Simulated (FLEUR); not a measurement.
# Collinear magnetic orders of VS2 with FLEUR, part 2 of 2

A self-consistent run ends on one state, which hangs on the start. Several orders of VS2 are started in FLEUR and their energies compared.

FLEUR MaX-R8.1; PBEsol; all-electron FLAPW, Dirac cores, scalar-relativistic bands.

So far, largest spin moment in the muffin-tin sphere (μB): step 2 (start 1: ferro +) 0.628; step 4 (order 3, typed as antiferro q=(0,0,1/2) +-) 0.580.

### Step 6. Order 5, typed as no spin polarisation

A spinless run gives the zero against which the gain from the moments is read.

The k list default-1 (kpts.xml, not shown) is a Γ-centred 8×8×4 mesh.

File inp.xml:

```
<?xml version="1.0" encoding="UTF-8" standalone="no"?>
<fleurInput fleurInputVersion="0.39">
   <comment>
      VS2
   </comment>
   <calculationSetup>
      <cutoffs Kmax="4.36" Gmax="13.1" GmaxXC="13.1" numbands="0"/>
      <scfLoop itmax="90" minDistance="0.00002" maxIterBroyd="15" imix="Anderson" alpha="0.05" precondParam="0.0" spinf="2.0" sdNocoIR="T"/>
      <coreElectrons ctail="T" frcor="F" kcrel="0" coretail_lmax="0"/>
      <xcFunctional name="PBEs" relativisticCorrections="F"/>
      <magnetism jspins="1"/>
      <soc l_soc="F" theta="0.0" phi="0.0" spav="F"/>
      <expertModes spex="0" secvar="F"/>
      <geometryOptimization l_f="F" forcealpha="1.0" forcemix="BFGS" epsdisp="0.00001" epsforce="0.00001"/>
      <ldaU l_linMix="F" mixParam="0.05" spinf="1.0"/>
   </calculationSetup>
   <cell>
      <bzIntegration valenceElectrons="25.0" mode="hist" fermiSmearingEnergy="0.00183747">
         <kPointListSelection listName="default-1"/>
         <xi:include xmlns:xi="http://www.w3.org/2001/XInclude" href="kpts.xml"> </xi:include>
      </bzIntegration>
      <xi:include xmlns:xi="http://www.w3.org/2001/XInclude" href="sym.xml"> </xi:include>
      <bulkLattice scale="1.0">
         <bravaisMatrix>
            <row-1>    6.1787717991218489     0.0000000000377945     0.0000000000000000</row-1>
            <row-2>   -3.0893858995892707     5.3509733421994046     0.0000000000000000</row-2>
            <row-3>    0.0000000000000000     0.0000000000000000    11.2118807228957618</row-3>
         </bravaisMatrix>
      </bulkLattice>
   </cell>
   <atomSpecies>
      <species name="Vanadium (V)" element="V" atomicNumber="23">
         <mtSphere radius="2.63" gridPoints="869" logIncrement="0.014"/>
         <atomicCutoffs lmax="10" lnonsphr="8"/>
         <electronConfig flipSpins="F">
            <coreConfig>(1s1/2) (2s1/2) (2p1/2) (2p3/2)</coreConfig>
            <valenceConfig>(3s1/2) (3p1/2) (3p3/2) (4s1/2) (3d3/2) (3d5/2)</valenceConfig>
            <stateOccupation state="(3d3/2)" spinUp="0.600000" spinDown="0.600000"/>
            <stateOccupation state="(3d5/2)" spinUp="0.900000" spinDown="0.900000"/>
         </electronConfig>
         <energyParameters s="4" p="4" d="3" f="4"/>
         <lo type="SCLO" l="0" n="3" eDeriv="0"/>
         <lo type="SCLO" l="1" n="3" eDeriv="0"/>
      </species>
      <species name="Sulfur (S)" element="S" atomicNumber="16">
         <mtSphere radius="1.72" gridPoints="569" logIncrement="0.02"/>
         <atomicCutoffs lmax="6" lnonsphr="4"/>
         <electronConfig flipSpins="F">
            <coreConfig>(1s1/2) (2s1/2) (2p1/2) (2p3/2)</coreConfig>
            <valenceConfig>(3s1/2) (3p1/2) (3p3/2)</valenceConfig>
            <stateOccupation state="(3p1/2)" spinUp="0.666667" spinDown="0.666667"/>
            <stateOccupation state="(3p3/2)" spinUp="1.333333" spinDown="1.333333"/>
         </electronConfig>
         <energyParameters s="3" p="3" d="3" f="4"/>
      </species>
   </atomSpecies>
   <atomGroups>
      <atomGroup species="Vanadium (V)">
         <relPos label="                   1">.0000000000 .0000000000 .0000000000</relPos>
         <force calculate="T" relaxXYZ="TTT"/>
      </atomGroup>
      <atomGroup species="Sulfur (S)">
         <relPos label="                   2">-1.000/3.000 1.000/3.000 -.2393766700</relPos>
         <relPos label="                   3">1.000/3.000 -1.000/3.000 .2393766700</relPos>
         <force calculate="T" relaxXYZ="TTT"/>
      </atomGroup>
   </atomGroups>
   <output dos="F" band="F" slice="F">
      <bandDOS minEnergy="-.5*Htr" maxEnergy="0.5*Htr" sigma="0.015" storeEVData="T"/>
      <plotting iplot="0" polar="F">
         <plot TwoD="T" vec1="  1.0  0.0  0.0" vec2="  0.0  1.0  0.0" vec3="  0.0  0.0  1.0" zero="  0.0  0.0  0.0" file="plot"/>
      </plotting>
      <moessbauerParams electricFieldGradient="F" isomerShift="F" coreHyperfine="F" valenceHyperfine="F"/>
   </output>
</fleurInput>
```

File crystal.txt:

```
VS2
&input film=F cartesian=F /
3.26966522751  0.00000000002  0.00000000000
-1.63483261377  2.83161314888  0.00000000000
0.00000000000  0.00000000000  5.93307177000
1.8897261246
1.0 1.0 1.0

3
23 0.00000000000  0.00000000000  0.00000000000
16 0.66666666667  0.33333333333  0.76062333000
16 0.33333333333  0.66666666667  0.23937667000

&kpt div1=8 div2=8 div3=4 gamma=T /
```

Launch:

```sh
OMP_NUM_THREADS=1 inpgen -f crystal.txt > inpgen.log  # inp.xml is then edited as shown
OMP_NUM_THREADS=1 mpirun -n 4 fleur_MPI > fleur.log
```

The job ended after 22 s (4 MPI ranks of Arm Neoverse V1, shared host; peak memory 0.23 GiB).

Numbers from this step:

```
free energy                                                       : -47499.0644 eV
program's band gap on this mesh (in a metal only a level spacing) : 0.01758 eV
final state                                                       : non-magnetic (no spin polarisation)
```

It lies 13.3 meV a seeded atom over the first start.

### Step 7. An attempt with other settings

A slip in the input shows what the program catches and what it lets pass.

File inp.xml:

```
<?xml version="1.0" encoding="UTF-8" standalone="no"?>
<fleurInput fleurInputVersion="0.39">
   <comment>
      VS2
   </comment>
   <calculationSetup>
      <cutoffs Kmax="4.36" Gmax="13.1" GmaxXC="13.1" numbands="0"/>
      <scfLoop itmax="100" minDistance="0.00002" maxIterBroyd="15" imix="Anderson" alpha="0.05" precondParam="0.0" spinf="2.0" sdNocoIR="T"/>
      <coreElectrons ctail="T" frcor="F" kcrel="0" coretail_lmax="0"/>
      <xcFunctional name="PBEs" relativisticCorrections="F"/>
      <magnetism jspins="2" l_ss="T"/>
      <soc l_soc="F" theta="0.0" phi="0.0" spav="F"/>
      <expertModes spex="0" secvar="F"/>
      <geometryOptimization l_f="F" forcealpha="1.0" forcemix="BFGS" epsdisp="0.00001" epsforce="0.00001"/>
      <ldaU l_linMix="F" mixParam="0.05" spinf="1.0"/>
   </calculationSetup>
   <cell>
      <bzIntegration valenceElectrons="25.0" mode="hist" fermiSmearingEnergy="0.00183747">
         <kPointListSelection listName="default-1"/>
         <xi:include xmlns:xi="http://www.w3.org/2001/XInclude" href="kpts.xml"> </xi:include>
      </bzIntegration>
      <xi:include xmlns:xi="http://www.w3.org/2001/XInclude" href="sym.xml"> </xi:include>
      <bulkLattice scale="1.0">
         <bravaisMatrix>
            <row-1>    6.1787717991218489     0.0000000000377945     0.0000000000000000</row-1>
            <row-2>   -3.0893858995892707     5.3509733421994046     0.0000000000000000</row-2>
            <row-3>    0.0000000000000000     0.0000000000000000    11.2118807228957618</row-3>
         </bravaisMatrix>
      </bulkLattice>
   </cell>
   <atomSpecies>
      <species name="Vanadium (2.001" element="V" atomicNumber="23">
         <mtSphere radius="2.63" gridPoints="869" logIncrement="0.014"/>
         <atomicCutoffs lmax="10" lnonsphr="8"/>
         <electronConfig flipSpins="F">
            <coreConfig>(1s1/2) (2s1/2) (2p1/2) (2p3/2)</coreConfig>
            <valenceConfig>(3s1/2) (3p1/2) (3p3/2) (4s1/2) (3d3/2) (3d5/2)</valenceConfig>
            <stateOccupation state="(3d3/2)" spinUp="0.7005" spinDown="0.4995"/>
            <stateOccupation state="(3d5/2)" spinUp="1.8" spinDown="0.0"/>
         </electronConfig>
         <energyParameters s="4" p="4" d="3" f="4"/>
         <lo type="SCLO" l="0" n="3" eDeriv="0"/>
         <lo type="SCLO" l="1" n="3" eDeriv="0"/>
      </species>
      <species name="Sulfur (S)" element="S" atomicNumber="16">
         <mtSphere radius="1.72" gridPoints="569" logIncrement="0.02"/>
         <atomicCutoffs lmax="6" lnonsphr="4"/>
         <electronConfig flipSpins="F">
            <coreConfig>(1s1/2) (2s1/2) (2p1/2) (2p3/2)</coreConfig>
            <valenceConfig>(3s1/2) (3p1/2) (3p3/2)</valenceConfig>
            <stateOccupation state="(3p1/2)" spinUp="0.666667" spinDown="0.666667"/>
            <stateOccupation state="(3p3/2)" spinUp="1.333333" spinDown="1.333333"/>
         </electronConfig>
         <energyParameters s="3" p="3" d="3" f="4"/>
      </species>
   </atomSpecies>
   <atomGroups>
      <atomGroup species="Vanadium (2.001">
         <relPos label="                   1">.0000000000 .0000000000 .0000000000</relPos>
         <force calculate="T" relaxXYZ="TTT"/>
      </atomGroup>
      <atomGroup species="Sulfur (S)">
         <relPos label="                   2">-1.000/3.000 1.000/3.000 -.2393766700</relPos>
         <relPos label="                   3">1.000/3.000 -1.000/3.000 .2393766700</relPos>
         <force calculate="T" relaxXYZ="TTT"/>
      </atomGroup>
   </atomGroups>
   <output dos="F" band="F" slice="F">
      <bandDOS minEnergy="-.5*Htr" maxEnergy="0.5*Htr" sigma="0.015" storeEVData="T"/>
      <plotting iplot="0" polar="F">
         <plot TwoD="T" vec1="  1.0  0.0  0.0" vec2="  0.0  1.0  0.0" vec3="  0.0  0.0  1.0" zero="  0.0  0.0  0.0" file="plot"/>
      </plotting>
      <moessbauerParams electricFieldGradient="F" isomerShift="F" coreHyperfine="F" valenceHyperfine="F"/>
   </output>
</fleurInput>
```

File crystal.txt:

```
VS2
&input film=F cartesian=F /
3.26966522751  0.00000000002  0.00000000000
-1.63483261377  2.83161314888  0.00000000000
0.00000000000  0.00000000000  5.93307177000
1.8897261246
1.0 1.0 1.0

3
23 0.00000000000  0.00000000000  0.00000000000 : 2.001
16 0.66666666667  0.33333333333  0.76062333000
16 0.33333333333  0.66666666667  0.23937667000

&kpt div1=8 div2=8 div3=4 gamma=T /
```

It took 2.5 s on 4 MPI ranks; peak memory 0.11 GiB.

The program refused the input before any cycle.

The program's message: “l_noco=F and l_ss=T is meaningless.”

The fault in the input: a spiral without non-collinear spins.

A spiral needs l_noco beside l_ss.

### Step 8. The states side by side

Free energies are divided by the number of seeded atoms, so that cells of unlike size compare. Wavevectors q in the names are fractions of the primitive cell's reciprocal vectors.

Orders:

```
                   start        final state  typed order kept  energy over the lowest (meV a seeded atom)  largest sphere moment (μB)  net moment (μB a primitive cell)  mesh matched  CPU time (s)
                 ferro +      ferromagnetic               yes                                       3.472                      0.6282                            0.6147           yes         231.7
antiferro q=(0,0,1/2) +-  antiferromagnetic               yes                                           0                      0.5804                                 0           yes         850.2
    no spin polarisation       non-magnetic                 -                                       16.78                           0                                 0           yes         87.72
```

### Step 9. Spin–orbit coupling, moments along [001]

Spin–orbit coupling ties the spins to the lattice and lets orbital moments form.

A new self-consistent run of the start antiferro q=(0,0,1/2) +-, with the moments along z. The k list default-1 (kpts.xml, not shown) is a Γ-centred 8×8×2 mesh.

File inp.xml:

```
<?xml version="1.0" encoding="UTF-8" standalone="no"?>
<fleurInput fleurInputVersion="0.39">
   <comment>
      VS2
   </comment>
   <calculationSetup>
      <cutoffs Kmax="4.36" Gmax="13.1" GmaxXC="13.1" numbands="170"/>
      <scfLoop itmax="90" minDistance="0.00002" maxIterBroyd="15" imix="Anderson" alpha="0.05" precondParam="0.0" spinf="2.0" sdNocoIR="T"/>
      <coreElectrons ctail="T" frcor="F" kcrel="0" coretail_lmax="0"/>
      <xcFunctional name="PBEs" relativisticCorrections="F"/>
      <magnetism jspins="2"/>
      <soc l_soc="T" theta="0.0" phi="0.0" spav="F"/>
      <expertModes spex="0" secvar="F"/>
      <geometryOptimization l_f="F" forcealpha="1.0" forcemix="BFGS" epsdisp="0.00001" epsforce="0.00001"/>
      <ldaU l_linMix="F" mixParam="0.05" spinf="1.0"/>
   </calculationSetup>
   <cell>
      <bzIntegration valenceElectrons="50.0" mode="hist" fermiSmearingEnergy="0.00183747">
         <kPointListSelection listName="default-1"/>
         <xi:include xmlns:xi="http://www.w3.org/2001/XInclude" href="kpts.xml"> </xi:include>
      </bzIntegration>
      <xi:include xmlns:xi="http://www.w3.org/2001/XInclude" href="sym.xml"> </xi:include>
      <bulkLattice scale="1.0">
         <bravaisMatrix>
            <row-1>    6.1787717991218489     0.0000000000377945     0.0000000000000000</row-1>
            <row-2>   -3.0893858995892707     5.3509733421994046     0.0000000000000000</row-2>
            <row-3>    0.0000000000000000     0.0000000000000000    22.4237614457915235</row-3>
         </bravaisMatrix>
      </bulkLattice>
   </cell>
   <atomSpecies>
      <species name="Vanadium (2.001" element="V" atomicNumber="23">
         <mtSphere radius="2.63" gridPoints="869" logIncrement="0.014"/>
         <atomicCutoffs lmax="10" lnonsphr="8"/>
         <electronConfig flipSpins="F">
            <coreConfig>(1s1/2) (2s1/2) (2p1/2) (2p3/2)</coreConfig>
            <valenceConfig>(3s1/2) (3p1/2) (3p3/2) (4s1/2) (3d3/2) (3d5/2)</valenceConfig>
            <stateOccupation state="(3d3/2)" spinUp="0.7005" spinDown="0.4995"/>
            <stateOccupation state="(3d5/2)" spinUp="1.8" spinDown="0.0"/>
         </electronConfig>
         <energyParameters s="4" p="4" d="3" f="4"/>
         <lo type="SCLO" l="0" n="3" eDeriv="0"/>
         <lo type="SCLO" l="1" n="3" eDeriv="0"/>
      </species>
      <species name="Vanadium (-2.001" element="V" atomicNumber="23">
         <mtSphere radius="2.63" gridPoints="869" logIncrement="0.014"/>
         <atomicCutoffs lmax="10" lnonsphr="8"/>
         <electronConfig flipSpins="F">
            <coreConfig>(1s1/2) (2s1/2) (2p1/2) (2p3/2)</coreConfig>
            <valenceConfig>(3s1/2) (3p1/2) (3p3/2) (4s1/2) (3d3/2) (3d5/2)</valenceConfig>
            <stateOccupation state="(3d3/2)" spinUp="0.4995" spinDown="0.7005"/>
            <stateOccupation state="(3d5/2)" spinUp="0.0" spinDown="1.8"/>
         </electronConfig>
         <energyParameters s="4" p="4" d="3" f="4"/>
         <lo type="SCLO" l="0" n="3" eDeriv="0"/>
         <lo type="SCLO" l="1" n="3" eDeriv="0"/>
      </species>
      <species name="Sulfur (S)" element="S" atomicNumber="16">
         <mtSphere radius="1.72" gridPoints="569" logIncrement="0.02"/>
         <atomicCutoffs lmax="6" lnonsphr="4"/>
         <electronConfig flipSpins="F">
            <coreConfig>(1s1/2) (2s1/2) (2p1/2) (2p3/2)</coreConfig>
            <valenceConfig>(3s1/2) (3p1/2) (3p3/2)</valenceConfig>
            <stateOccupation state="(3p1/2)" spinUp="0.666667" spinDown="0.666667"/>
            <stateOccupation state="(3p3/2)" spinUp="1.333333" spinDown="1.333333"/>
         </electronConfig>
         <energyParameters s="3" p="3" d="3" f="4"/>
      </species>
   </atomSpecies>
   <atomGroups>
      <atomGroup species="Vanadium (2.001">
         <relPos label="                   1">.0000000000 .0000000000 .0000000000</relPos>
         <force calculate="T" relaxXYZ="TTT"/>
      </atomGroup>
      <atomGroup species="Vanadium (-2.001">
         <relPos label="                   2">.0000000000 .0000000000 1.000/2.000</relPos>
         <force calculate="T" relaxXYZ="TTT"/>
      </atomGroup>
      <atomGroup species="Sulfur (S)">
         <relPos label="                   3">-1.000/3.000 1.000/3.000 .3803116650</relPos>
         <relPos label="                   6">1.000/3.000 -1.000/3.000 -.3803116650</relPos>
         <force calculate="T" relaxXYZ="TTT"/>
      </atomGroup>
      <atomGroup species="Sulfur (S)">
         <relPos label="                   4">-1.000/3.000 1.000/3.000 -.1196883350</relPos>
         <relPos label="                   5">1.000/3.000 -1.000/3.000 .1196883350</relPos>
         <force calculate="T" relaxXYZ="TTT"/>
      </atomGroup>
   </atomGroups>
   <output dos="F" band="F" slice="F">
      <bandDOS minEnergy="-.5*Htr" maxEnergy="0.5*Htr" sigma="0.015" storeEVData="T"/>
      <plotting iplot="0" polar="F">
         <plot TwoD="T" vec1="  1.0  0.0  0.0" vec2="  0.0  1.0  0.0" vec3="  0.0  0.0  1.0" zero="  0.0  0.0  0.0" file="plot"/>
      </plotting>
      <moessbauerParams electricFieldGradient="F" isomerShift="F" coreHyperfine="F" valenceHyperfine="F"/>
   </output>
</fleurInput>
```

File crystal.txt:

```
VS2
&input film=F cartesian=F /
3.26966522751  0.00000000002  0.00000000000
-1.63483261377  2.83161314888  0.00000000000
0.00000000000  0.00000000000  11.86614354000
1.8897261246
1.0 1.0 1.0

6
23 0.00000000000  0.00000000000  0.00000000000 : 2.001
23 0.00000000000  0.00000000000  0.50000000000 : -2.001
16 0.66666666667  0.33333333333  0.38031166500
16 0.66666666667  0.33333333333  0.88031166500
16 0.33333333333  0.66666666667  0.11968833500
16 0.33333333333  0.66666666667  0.61968833500

&soc 0.0000000 0.0000000 /
&kpt div1=8 div2=8 div3=2 gamma=T /
```

Wall time 7.6 min (4 MPI ranks); peak memory 0.8 GiB.

Spin moment in the muffin-tin sphere by atom:

```
atom  spin moment in the muffin-tin sphere (μB)
  V1                                      0.581
  V2                                     -0.581
  S3                                      0.017
  S4                                     -0.017
  S5                                     -0.017
  S6                                      0.017
```

Numbers from this step:

| Quantity | Value |
| --- | --- |
| free energy | -94998.1769 eV |
| program's band gap on this mesh (in a metal only a level spacing) | 0.02286 eV |
| magnetization | 0 μB |
| final state | antiferromagnetic |
| orbital moment along the spin | -0.00691 μB |

Orbital moment in the sphere, along the spin axis by atom:

```
atom  orbital moment in the sphere, along the spin axis (μB)
  V1                                                 -0.0069
  V2                                                  0.0069
  S3                                                 -0.0001
  S4                                                  0.0001
  S5                                                  0.0001
  S6                                                 -0.0001
```

### Step 10. Summary of results

```yaml
lowest_state_found: antiferromagnetic (typed antiferro q=(0,0,1/2) +-)
largest_site_spin_moment: 0.580 μB
next_finished_state: ferromagnetic, 3.47 meV a seeded atom higher
energy_gained_by_spin_polarisation: 16.8 meV a seeded atom
orbital_moment_on_the_atom_of_largest_spin_along_its_spin_spin_orbit_run: -0.00691 μB
```

The lowest state found is antiferromagnetic, reached from the start antiferro q=(0,0,1/2) +-, with moments up to 0.580 μB. The next finished state costs 3.5 meV a seeded atom. Spin polarisation gains little, as in a weak itinerant magnet. 2 starts gave no converged result and are missing from the ranking; where cut off, the energy had nearly settled 17 meV a seeded atom or more over the lowest. On the atom of largest spin the orbital moment is almost quenched. This is the lowest of 3 finished starts, no proof of the ground state.

[Logs and program files are shortened in this print: banners, set-up blocks, solver, clock and traceback lines can be left out without a mark of their own.]

[Logs are printed without paths, hosts, clocks, repeated set-up lines and the standing remarks that a program may print on its own settings, such as how far it seeks lower states.]

[Hosts, paths, dates, database ids (printed as entryN), source tags and the programs' standing remarks are cut or masked in the printed files.]

[Where a cell is said to come from a database of computed structures, the database is the Materials Project.]
